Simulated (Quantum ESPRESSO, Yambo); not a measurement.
An input for Yambo 5.3.0 (SrHfN2 (R-3m)):

```
HF_and_locXC
gw0
dyson
ppa
em1d
rim_cut
RandQpts= 1000000
RandGvec= 1 RL
EXXRLvcs= 72 Ry
VXCRLvcs= 288 Ry
Chimod= "HARTREE"
% BndsRnXp
 1 | 76 |
%
NGsBlkXp= 7 Ry
% LongDrXp
 1 | 1 | 1 |
%
% GbndRnge
 1 | 76 |
%
DysSolver= "n"
ExtendOut
PPAPntXp= 27.21138 eV
% QPkrange
 1 | 13 | 9 | 22 |
%
```

```sh
OMP_NUM_THREADS=1 mpirun -n 4 yambo -F gw1.in -J gw1 -C gw1 > gw1.log
```

The stored states that it reads are on a 4×4×4 mesh. The structure is trigonal, space group R-3m (No. 166). The conventional cell has a = 3.357 Å, b = 3.357 Å, c = 17.766 Å, α = 90.00°, β = 90.00°, γ = 120.00°. Sr has 6 N at 2.64 Å nearest. Nearest to Hf lie 6 N at 2.26 Å. Nearest to N lie 3 Hf at 2.26 Å and 3 Sr at 2.64 Å. Farther neighbours and most contacts between anions are not listed.

Question: Estimate wall time and host memory on 4 MPI ranks of Arm Neoverse V2, shared host.

It took 12 min; on shared hardware allow 6.2 min to 25 min. Peak host memory was 5.4 GiB.

The screening grows as filled bands × empty bands × pairs of k points, times the square of the screening basis for the matrix.

[Paths, hosts, dates, memory and timing lines, banners, echoed tables and standing remarks are left out of the program output.]

[Logs are printed without paths, hosts, clocks, repeated set-up lines and the standing remarks that a program may print on its own settings, such as how far it seeks lower states.]

[Runs of the session that timed out or met a known fault of the program may be left out.]

[Hosts, paths, dates, database ids (printed as entryN), source tags and the programs' standing remarks are cut or masked in the printed files.]

[This study's Quantum ESPRESSO runs used version 7.5.]
